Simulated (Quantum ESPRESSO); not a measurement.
# Bands by layer and vacuum level of trilayer T-SnS2, part 4 of 7

How far below the vacuum do the levels of trilayer T-SnS2 lie, and where along the normal do they sit?

Quantum ESPRESSO 7.5; DFT, PBEsol, plane waves, ultrasoft GBRV pseudopotentials, scalar-relativistic (the session's first sound run).

So far, gap on the k-mesh (eV): step 2 (the crystal that the slab is cut from) 1.37.

**6. Bands by layer**

The bands are solved at chosen points on the fixed potential, and their plane-wave coefficients give each state's share by layer.

Input file bands.in:

```
&control
  calculation = 'bands'
  prefix = 'pes'
  outdir = './tmp'
  pseudo_dir = './pp'
  verbosity = 'high'
/
&system
  ibrav = 0
  nat = 9
  ntyp = 2
  ecutwfc = 40.0
  ecutrho = 200.0
  occupations = 'smearing'
  nbnd = 51
  smearing = 'fd'
  degauss = 0.00147
/
&electrons
  conv_thr = 5.4e-08
  mixing_beta = 0.3
  electron_maxstep = 120
  mixing_mode = 'local-TF'
  diago_full_acc = .true.
/
ATOMIC_SPECIES
S 32.0600 s_pbesol_v1.4.uspp.F.UPF
Sn 118.7100 sn_pbesol_v1.4.uspp.F.UPF
CELL_PARAMETERS angstrom
 3.638999790 0.000000000 0.000000000
 -1.819499890 3.151464790 0.000000000
 0.000000000 0.000000000 29.669998890
ATOMIC_POSITIONS crystal
S 0.333333330 0.666666670 0.737481100
Sn 0.000000000 0.000000000 0.687873520
S 0.666666670 0.333333330 0.638305830
S 0.333333330 0.666666670 0.549509420
Sn 0.000000000 0.000000000 0.500000000
S 0.666666670 0.333333330 0.450490580
S 0.333333330 0.666666670 0.361694170
Sn 0.000000000 0.000000000 0.312126480
S 0.666666670 0.333333330 0.262518900
K_POINTS crystal
48
 0.33333333 0.33333333 0.00000000 1
 0.31666667 0.31666667 0.00000000 1
 0.30000000 0.30000000 0.00000000 1
 0.28333333 0.28333333 0.00000000 1
 0.26666667 0.26666667 0.00000000 1
 0.25000000 0.25000000 0.00000000 1
 ! [... 40 more points ...]
 0.36666667 0.26666667 0.00000000 1
 0.35000000 0.30000000 0.00000000 1
```

Started as:

```
$ OMP_NUM_THREADS=1 mpirun -n 4 pw.x -nk 4 -in bands.in > bands.out
```

What it wrote:

```text
[banner, memory and clock lines left out]
Program PWSCF v.7.5 starts

          URL

     Atomic positions and unit cell read from directory:
     ./tmp/pes.save/

     Message from routine setup:
     using ibrav=0 with symmetry is DISCOURAGED, use correct ibrav instead

     G-vector sticks info

     bravais-lattice index     =            0
     lattice parameter (alat)  =       6.8767  a.u.
     unit-cell volume          =    2296.1942 (a.u.)^3
     number of atoms/cell      =            9
     number of atomic types    =            2
     number of electrons       =        78.00
     number of Kohn-Sham states=           51
     kinetic-energy cutoff     =      40.0000  Ry
     charge density cutoff     =     200.0000  Ry
     Exchange-correlation= SLA  PW   PSX  PSC
                           (   1   4  10   8   0   0   0)

     celldm(1)=   6.876713  celldm(2)=   0.000000  celldm(3)=   0.000000
     celldm(4)=   0.000000  celldm(5)=   0.000000  celldm(6)=   0.000000

     crystal axes: (cart. coord. in units of alat)
               a(1) = (   1.000000   0.000000   0.000000 )
               a(2) = (  -0.500000   0.866025   0.000000 )
               a(3) = (   0.000000   0.000000   8.153339 )

     reciprocal axes: (cart. coord. in units 2 pi/alat)
               b(1) = (  1.000000  0.577351 -0.000000 )
               b(2) = (  0.000000  1.154701  0.000000 )
               b(3) = (  0.000000 -0.000000  0.122649 )

     PseudoPot. # 1 for S  read from file:
     ./pp/s_pbesol_v1.4.uspp.F.UPF
     Pseudo is Ultrasoft + core correction, Zval =  6.0
     Generated by new atomic code, or converted to UPF format
     Using radial grid of  907 points,  6 beta functions with:
                l(1) =   0
                l(2) =   0
                l(3) =   1
                l(4) =   1
                l(5) =   2
                l(6) =   2
     Q(r) pseudized with  8 coefficients,  rinner =    1.300   1.300   1.300
                                                       1.300   1.300

     PseudoPot. # 2 for Sn read from file:
     ./pp/sn_pbesol_v1.4.uspp.F.UPF
     Pseudo is Ultrasoft + core correction, Zval = 14.0
     Generated by new atomic code, or converted to UPF format
     Using radial grid of  891 points,  6 beta functions with:
                l(1) =   0
                l(2) =   0
                l(3) =   1
                l(4) =   1
                l(5) =   2
                l(6) =   2
     Q(r) pseudized with  8 coefficients,  rinner =    1.350   1.350   1.350
                                                       1.350   1.350

     atomic species   valence    mass     pseudopotential
     S                 6.00    32.06000     S ( 1.00)
     Sn               14.00   118.71000     Sn( 1.00)

     12 Sym. Ops., with inversion, found

                                    s                        frac. trans.

      isym =  1     identity

 cryst.   s( 1) = (     1          0          0      )
                  (     0          1          0      )
                  (     0          0          1      )

 cart.    s( 1) = (  1.0000000 -0.0000000  0.0000000 )
                  (  0.0000000  1.0000000  0.0000000 )
                  (  0.0000000  0.0000000  1.0000000 )

      isym =  2     180 deg rotation - cart. axis [1,0,0]

 cryst.   s( 2) = (     1          0          0      )
                  (    -1         -1          0      )
                  (     0          0         -1      )

 cart.    s( 2) = (  1.0000000 -0.0000000  0.0000000 )
                  (  0.0000000 -1.0000000  0.0000000 )
                  (  0.0000000  0.0000000 -1.0000000 )

      isym =  3     120 deg rotation - cryst. axis [0,0,1]

 cryst.   s( 3) = (     0          1          0      )
                  (    -1         -1          0      )
                  (     0          0          1      )

 cart.    s( 3) = ( -0.5000000 -0.8660258  0.0000000 )
                  (  0.8660250 -0.5000000  0.0000000 )
                  (  0.0000000  0.0000000  1.0000000 )

      isym =  4     120 deg rotation - cryst. axis [0,0,-1]

 cryst.   s( 4) = (    -1         -1          0      )
                  (     1          0          0      )
                  (     0          0          1      )

 cart.    s( 4) = ( -0.5000000  0.8660258  0.0000000 )
                  ( -0.8660250 -0.5000000  0.0000000 )
                  (  0.0000000  0.0000000  1.0000000 )

      isym =  5     180 deg rotation - cryst. axis [0,1,0]

 cryst.   s( 5) = (    -1         -1          0      )
[...]
cart.    s( 5) = ( -0.5000000 -0.8660258  0.0000000 )
[...]
isym =  6     180 deg rotation - cryst. axis [1,1,0]

 cryst.   s( 6) = (     0          1          0      )
[...]
cart.    s( 6) = ( -0.5000000  0.8660258  0.0000000 )
[...]
isym =  7     inversion

 cryst.   s( 7) = (    -1          0          0      )
[...]
cart.    s( 7) = ( -1.0000000  0.0000000  0.0000000 )
[...]
isym =  8     inv. 180 deg rotation - cart. axis [1,0,0]

 cryst.   s( 8) = (    -1          0          0      )
[...]
cart.    s( 8) = ( -1.0000000  0.0000000  0.0000000 )
[...]
isym =  9     inv. 120 deg rotation - cryst. axis [0,0,1]

 cryst.   s( 9) = (     0         -1          0      )
[...]
cart.    s( 9) = (  0.5000000  0.8660258  0.0000000 )
[...]
isym = 10     inv. 120 deg rotation - cryst. axis [0,0,-1]

 cryst.   s(10) = (     1          1          0      )
[...]
cart.    s(10) = (  0.5000000 -0.8660258  0.0000000 )
[...]
isym = 11     inv. 180 deg rotation - cryst. axis [0,1,0]

 cryst.   s(11) = (     1          1          0      )
                  (     0         -1          0      )
                  (     0          0          1      )

 cart.    s(11) = (  0.5000000  0.8660258  0.0000000 )
                  (  0.8660250 -0.5000000  0.0000000 )
                  (  0.0000000  0.0000000  1.0000000 )

      isym = 12     inv. 180 deg rotation - cryst. axis [1,1,0]

 cryst.   s(12) = (     0         -1          0      )
                  (    -1          0          0      )
                  (     0          0          1      )

 cart.    s(12) = (  0.5000000 -0.8660258  0.0000000 )
                  ( -0.8660250 -0.5000000  0.0000000 )
                  (  0.0000000  0.0000000  1.0000000 )

   Cartesian axes

     site n.     atom                  positions (alat units)
         1        S      tau(   1) = (  -0.0000000   0.5773500   6.0129334  )
[...]
k(    8) = (   0.2166667   0.3752779   0.0000000), wk =   0.0416667
        k(    9) = (   0.2000000   0.3464103   0.0000000), wk =   0.0416667
        k(   10) = (   0.1833333   0.3175428   0.0000000), wk =   0.0416667
        k(   11) = (   0.1666667   0.2886753   0.0000000), wk =   0.0416667
        k(   12) = (   0.1500000   0.2598077   0.0000000), wk =   0.0416667
        k(   13) = (   0.1333333   0.2309402   0.0000000), wk =   0.0416667
        k(   14) = (   0.1166667   0.2020727   0.0000000), wk =   0.0416667
        k(   15) = (   0.1000000   0.1732052   0.0000000), wk =   0.0416667
        k(   16) = (   0.0833333   0.1443376   0.0000000), wk =   0.0416667
[...]
cryst. coord.
[...]
k(   41) = (   0.4666667   0.0666667   0.0000000), wk =   0.0416667
        k(   42) = (   0.4500000   0.1000000   0.0000000), wk =   0.0416667
        k(   43) = (   0.4333333   0.1333333   0.0000000), wk =   0.0416667
        k(   44) = (   0.4166667   0.1666667   0.0000000), wk =   0.0416667
        k(   45) = (   0.4000000   0.2000000   0.0000000), wk =   0.0416667
        k(   46) = (   0.3833333   0.2333333   0.0000000), wk =   0.0416667
        k(   47) = (   0.3666667   0.2666667   0.0000000), wk =   0.0416667
        k(   48) = (   0.3500000   0.3000000   0.0000000), wk =   0.0416667

     Dense  grid:   109777 G-vectors     FFT dimensions: (  32,  32, 256)

     Smooth grid:    78375 G-vectors     FFT dimensions: (  27,  27, 225)

     Dynamical RAM for                 wfc:       7.63 MB

     Dynamical RAM for     wfc (w. buffer):       7.63 MB

     Dynamical RAM for           str. fact:       3.35 MB

     Dynamical RAM for           local pot:       0.00 MB

     Dynamical RAM for          nlocal pot:      24.25 MB

     Dynamical RAM for                qrad:       2.27 MB

     Dynamical RAM for          rho,v,vnew:      11.03 MB

     Dynamical RAM for           G-vectors:       6.88 MB

     Dynamical RAM for          h,s,v(r/c):       0.48 MB

     Dynamical RAM for          <psi|beta>:       0.13 MB

     Dynamical RAM for                 psi:      15.27 MB

     Dynamical RAM for                hpsi:      15.27 MB

     Dynamical RAM for                spsi:      15.27 MB

     Dynamical RAM for      wfcinit/wfcrot:      15.33 MB

     Dynamical RAM for           addusdens:      81.66 MB

     The potential is recalculated from file :
     ./tmp/pes.save/charge-density

     negative rho (up, down):  5.918E-05 0.000E+00
     Starting wfcs are   51 randomized atomic wfcs

     Band Structure Calculation
     Davidson diagonalization with overlap

     Computing kpt #:     1  of    12 on this pool

     Computing kpt #:     2  of    12 on this pool

     Computing kpt #:     3  of    12 on this pool

     Computing kpt #:     4  of    12 on this pool

     Computing kpt #:     5  of    12 on this pool

     Computing kpt #:     6  of    12 on this pool

     Computing kpt #:     7  of    12 on this pool

     Computing kpt #:     8  of    12 on this pool

     Computing kpt #:     9  of    12 on this pool

     Computing kpt #:    10  of    12 on this pool

     Computing kpt #:    11  of    12 on this pool

     Computing kpt #:    12  of    12 on this pool

     ethr =  6.92E-11,  avg # of iterations = 73.7

     End of band structure calculation

          k = 0.3333 0.5774 0.0000 (  9807 PWs)   bands (ev):

   -19.6762 -19.6762 -19.6695 -19.6695 -19.6689 -19.6689 -19.5758 -19.5758
   -19.5706 -19.5706 -19.5706 -19.5706 -19.5507 -19.5443 -19.5443 -10.1404
   -10.1404 -10.1160 -10.1160 -10.0495 -10.0495  -6.0774  -6.0049  -5.9642
    -3.0115  -3.0115  -2.7033  -2.7033  -2.4964  -2.3923  -2.3923  -2.2445
    -2.0310  -0.2385  -0.2385   0.3624   0.3624   0.9015   0.9015   3.1519
     3.7065   4.2541   6.6421   6.6421   7.2646   7.2647   7.9962   7.9962
     8.2833   8.6366   8.9183

          k = 0.3167 0.5485 0.0000 (  9801 PWs)   bands (ev):

   -19.6836 -19.6765 -19.6765 -19.6687 -19.6617 -19.6617 -19.5805 -19.5752
   -19.5752 -19.5719 -19.5666 -19.5666 -19.5501 -19.5438 -19.5438 -10.2349
   -10.1798 -10.1616 -10.0667 -10.0118 -10.0115  -6.0600  -5.9900  -5.9525
    -3.0636  -2.9871  -2.7597  -2.6837  -2.4646  -2.4231  -2.3693  -2.1679
    -1.9442  -0.3428  -0.1335   0.2868   0.4350   0.8628   0.9348   3.1653
     3.7088   4.2377   6.5929   6.6953   7.1900   7.3253   7.9422   8.0194
     8.2726   8.6099   8.8725

          k = 0.3000 0.5196 0.0000 (  9835 PWs)   bands (ev):

   -19.6899 -19.6828 -19.6828 -19.6617 -19.6548 -19.6548 -19.5847 -19.5794
   -19.5794 -19.5700 -19.5646 -19.5646 -19.5484 -19.5422 -19.5422 -10.3587
   -10.2892 -10.2579 -10.0144  -9.9596  -9.9577  -6.0055  -5.9418  -5.9120
    -3.1503  -2.9635  -2.8100  -2.6854  -2.5188  -2.3223  -2.2666  -2.0084
[...]
8.2432   8.5430   8.7562

          k = 0.2833 0.4907 0.0000 (  9853 PWs)   bands (ev):

[...]
8.1948   8.4545   8.6109

          k = 0.2667 0.4619 0.0000 (  9845 PWs)   bands (ev):

[...]
8.1276   8.3583   8.4720

          k = 0.2500 0.4330 0.0000 (  9833 PWs)   bands (ev):

[...]
8.0400   8.2609   8.3610

          k = 0.2333 0.4041 0.0000 (  9843 PWs)   bands (ev):

[...]
7.9304   8.1639   8.2764

          k = 0.2167 0.3753 0.0000 (  9825 PWs)   bands (ev):

[...]
7.8041   8.0790   8.1934

          k = 0.2000 0.3464 0.0000 (  9833 PWs)   bands (ev):

[...]
7.6756   8.0231   8.0963

          k = 0.1833 0.3175 0.0000 (  9819 PWs)   bands (ev):

[...]
7.5738   7.9919   7.9928

          k = 0.1667 0.2887 0.0000 (  9803 PWs)   bands (ev):

[...]
7.5171   7.8767   7.9509

          k = 0.1500 0.2598 0.0000 (  9785 PWs)   bands (ev):

[...]
7.4914   7.7388   7.8577

          k = 0.1333 0.2309 0.0000 (  9757 PWs)   bands (ev):

[...]
7.4560   7.5842   7.7001

          k = 0.1167 0.2021 0.0000 (  9741 PWs)   bands (ev):

[...]
7.3559   7.4258   7.4897

          k = 0.1000 0.1732 0.0000 (  9745 PWs)   bands (ev):

[...]
7.1991   7.2359   7.2532

          k = 0.0833 0.1443 0.0000 (  9731 PWs)   bands (ev):

[...]
6.9965   7.0313   7.0409

[...]
k = 0.4667 0.3464 0.0000 (  9830 PWs)   bands (ev):

[...]
7.4225   7.5783   7.6491

          k = 0.4500 0.3753 0.0000 (  9839 PWs)   bands (ev):

[...]
7.4777   7.6443   7.6851

          k = 0.4333 0.4041 0.0000 (  9825 PWs)   bands (ev):

[...]
7.4265   7.6415   7.7878

          k = 0.4167 0.4330 0.0000 (  9813 PWs)   bands (ev):

[...]
7.5755   7.7065   7.9438

          k = 0.4000 0.4619 0.0000 (  9833 PWs)   bands (ev):

[...]
7.8215   7.8401   8.1565

          k = 0.3833 0.4907 0.0000 (  9843 PWs)   bands (ev):

[...]
8.0703   8.0980   8.3699

          k = 0.3667 0.5196 0.0000 (  9833 PWs)   bands (ev):

[...]
-1.7735  -0.3660  -0.0886   0.2479   0.4704   0.8249   0.9539   3.1987
     3.6951   4.1547   6.6516   6.6589   7.1385   7.3138   7.8558   7.9516
     8.2044   8.4884   8.5374

          k = 0.3500 0.5485 0.0000 (  9805 PWs)   bands (ev):

   -19.6842 -19.6771 -19.6771 -19.6682 -19.6612 -19.6612 -19.5812 -19.5759
   -19.5759 -19.5709 -19.5657 -19.5657 -19.5503 -19.5439 -19.5439 -10.2233
   -10.1701 -10.1533 -10.0756 -10.0192 -10.0191  -6.0622  -5.9927  -5.9557
    -3.0602  -2.9912  -2.7565  -2.6960  -2.4584  -2.4131  -2.3936  -2.1550
    -1.9412  -0.3237  -0.1493   0.2943   0.4277   0.8626   0.9339   3.1647
     3.7059   4.2318   6.6253   6.6651   7.1989   7.3131   7.9410   8.0118
     8.2677   8.6046   8.8735

     XML data file, pseudopotentials, collected wavefunctions

                                        0.00s GPU  (    1057 calls)
```

Wall time 3.6 min (4 MPI ranks of Arm Neoverse V1, shared host).

A(k,E), total over k along the path and E. Zero: valence-band maximum.

Values in eV⁻¹, 12 rows by 16 columns, each cell a mean:
```
1.3 1.4 1.7 2.5 3.8 3.8 4.2 4.1 3.3 2.5 2.3 2.1 2.1 2.7 1.6 1.3
0.3 0.3 0.3 0.4 0.8 2.3 2.5 2.6 1.7 0.7 0.7 1.1 1.3 0.5 0.3 0.3
1.5 1.6 2.0 2.3 2.3 2.4 2.2 2.3 2.3 1.6 0.7 0.3 0.3 0.4 1.2 1.5
1.1 1.0 0.7 0.5 0.4 0.6 1.2 0.8 0.5 1.2 2.1 2.2 2.0 2.2 1.5 1.1
0.3 0.3 0.4 0.5 0.6 0.7 0.9 0.8 0.7 0.6 0.6 0.8 0.9 0.5 0.4 0.3
2.3 2.5 2.6 2.8 4.1 5.8 8.1 6.7 4.3 3.9 3.8 3.5 3.4 2.9 2.4 2.3
2.7 2.4 3.0 4.2 4.0 5.4 3.9 5.1 5.7 3.8 2.3 2.3 2.4 2.6 2.8 2.7
0.9 2.2 2.7 2.5 3.9 1.6 0.7 1.0 2.5 3.3 4.0 4.0 4.0 3.3 2.1 0.9
4.7 3.7 3.3 3.3 1.0 0.3 0.2 0.3 0.6 2.0 1.7 1.2 1.0 2.0 3.4 4.7
2.7 2.5 1.8 0.6 0.6 1.0 1.0 1.0 0.8 0.6 1.5 2.2 2.1 2.2 2.6 2.7
0.3 0.4 0.7 2.0 2.0 1.6 1.5 1.5 1.8 2.1 1.2 0.5 0.7 0.6 0.4 0.3
1.0 1.9 2.1 0.6 0.2 0.2 0.2 0.2 0.2 0.4 1.5 2.2 1.8 1.7 1.4 1.0
```
Columns: k along the path (Å⁻¹) from 0 to 2.72; rows upwards: E (eV) from -7.17 to 5.37.

A(k,E), top over k along the path and E. Zero: valence-band maximum.

Values in eV⁻¹, 12 rows by 16 columns, each cell a mean:
```
0.28 0.32 0.40 0.58 0.89 0.91 1.00 0.97 0.74 0.52 0.47 0.42 0.41 0.53 0.33 0.28
0.06 0.06 0.07 0.09 0.17 0.48 0.50 0.53 0.35 0.16 0.14 0.21 0.26 0.11 0.06 0.06
0.33 0.36 0.43 0.48 0.49 0.50 0.48 0.48 0.49 0.37 0.14 0.07 0.06 0.08 0.25 0.33
0.21 0.19 0.13 0.09 0.08 0.12 0.25 0.18 0.10 0.23 0.45 0.46 0.43 0.48 0.31 0.21
0.06 0.07 0.07 0.09 0.11 0.14 0.17 0.15 0.13 0.11 0.12 0.16 0.20 0.11 0.07 0.06
0.45 0.48 0.49 0.51 0.79 1.12 1.58 1.31 0.80 0.71 0.70 0.68 0.68 0.58 0.46 0.44
0.56 0.51 0.63 0.87 0.81 1.11 0.73 0.99 1.19 0.83 0.51 0.46 0.47 0.50 0.56 0.57
0.17 0.44 0.52 0.53 0.82 0.26 0.13 0.17 0.47 0.63 0.81 0.84 0.85 0.72 0.44 0.17
0.99 0.77 0.72 0.66 0.17 0.06 0.05 0.05 0.10 0.40 0.36 0.21 0.18 0.37 0.69 0.98
0.50 0.47 0.32 0.11 0.13 0.21 0.23 0.22 0.18 0.12 0.29 0.45 0.44 0.46 0.50 0.50
0.07 0.07 0.15 0.45 0.44 0.35 0.33 0.34 0.39 0.47 0.27 0.11 0.13 0.11 0.08 0.07
0.25 0.45 0.46 0.13 0.05 0.04 0.04 0.04 0.04 0.07 0.33 0.49 0.41 0.39 0.34 0.24
```
Columns: k along the path (Å⁻¹) from 0 to 2.72; rows upwards: E (eV) from -7.17 to 5.37.

A(k,E), middle over k along the path and E. Zero: valence-band maximum.

Ten even steps from '0' (0.04 eV⁻¹) to '9' (3.34 eV⁻¹), each cell a mean:
```
211222343355555321110011122222
000000013311111222222222220000
000000000131113210000111000000
000000000013331000000000000000
111111222222222221000000000111
001121110011111111111000012100
110000000000100000112222221111
000000000000000000000111100000
000000000000000000000000000000
111112222334443333221111000111
222222124568986433344433332222
111112444355456531112222233211
211223322442113454321111111122
001222124310001223443332221000
112222233000000021122333432211
443332320000000001110000023234
443223100000000000111100012344
222210000011111000011211122222
000000011100000111000011110000
000001221111111112210000000000
000022100000000000122100000000
112210000000000000001222222111
```
Columns: k along the path (Å⁻¹) from 0 to 2.72; rows upwards: E (eV) from -7.17 to 5.37.

Peaks of A(k,E) at the labelled points: for each region the eleven nearest the zero at most, each over 6 % of that point's highest, and the highest may be left out; weight and spread sum the levels within three half widths or 0.3 eV, so near peaks share levels. Peaks of the spectral function, the first 40 of 78 rows:

```
point  weight on  E (eV)  A (1/eV)  weight near the peak  rms spread of levels (eV)
    K      total   -3.75     7.207                     9                      0.314
    K      total   -1.55     3.732                     4                        0.3
    K      total   -0.95     3.977                     4                       0.27
    K      total   -0.43     3.756                     4                       0.27
    K      total    1.83     1.917                     2                      0.277
    K      total    2.39     2.037                     3                       0.45
    K      total    2.93     1.906                     2                      0.274
    K      total    5.33     3.521                     2                          0
    K        top   -3.99     1.479                 1.646                      0.244
    K        top   -3.73     1.502                 1.579                      0.225
    K        top   -1.55     0.665                 0.898                       0.29
    K        top   -0.97     1.027                 1.192                      0.414
    K        top   -0.45     0.613                 0.858                      0.256
    K        top    1.85     0.309                 0.443                      0.258
    K        top    2.39     0.555                 0.617                      0.393
    K        top    2.91      0.36                 0.476                      0.264
    K        top    5.33      0.72                 0.384                          0
    K     middle   -4.33     1.921                 1.582                      0.242
    K     middle   -3.75     2.313                 2.799                      0.354
    K     middle   -1.57     1.335                 0.783                          0
    K     middle   -0.43     1.395                 0.898                      0.144
    K     middle    1.83     0.744                 0.451                      0.098
    K     middle    2.93     0.739                  0.45                      0.097
    K     middle    5.31     1.192                 0.732                          0
    Γ      total   -5.85     1.883                     2                      0.268
    Γ      total   -5.33     2.006                     3                      0.459
    Γ      total   -4.75     1.878                     2                      0.294
    Γ      total   -1.91     2.194                     1                          0
    Γ      total   -0.77     11.59                    14                      0.264
    Γ      total   -0.39     11.48                    13                      0.233
    Γ      total    1.93     2.115                     2                      0.265
    Γ      total    2.47     2.331                     3                      0.426
    Γ      total    2.99     2.668                     5                      0.412
    Γ      total    3.49     5.081                     4                      0.225
    Γ      total    5.15     7.196                     6                      0.131
    Γ        top   -5.83     0.302                 0.453                      0.247
    Γ        top   -5.33     0.572                 0.657                      0.404
    Γ        top   -4.75     0.399                 0.519                      0.287
    Γ        top   -1.91     0.389                 0.171                          0
    Γ        top   -0.75     2.129                 2.703                      0.267
```

(Part 4 of 7 ends here.)

[Logs are printed without paths, hosts, clocks, repeated set-up lines and the standing remarks that a program may print on its own settings, such as how far it seeks lower states.]

[Hosts, paths, dates, database ids (printed as entryN), source tags and the programs' standing remarks are cut or masked in the printed files.]

[Maps of the electrostatic potential energy from the unnamed code leave out the sawtooth potential of an applied field or a dipole correction, so their vacuum need not be flat; work functions include it.]
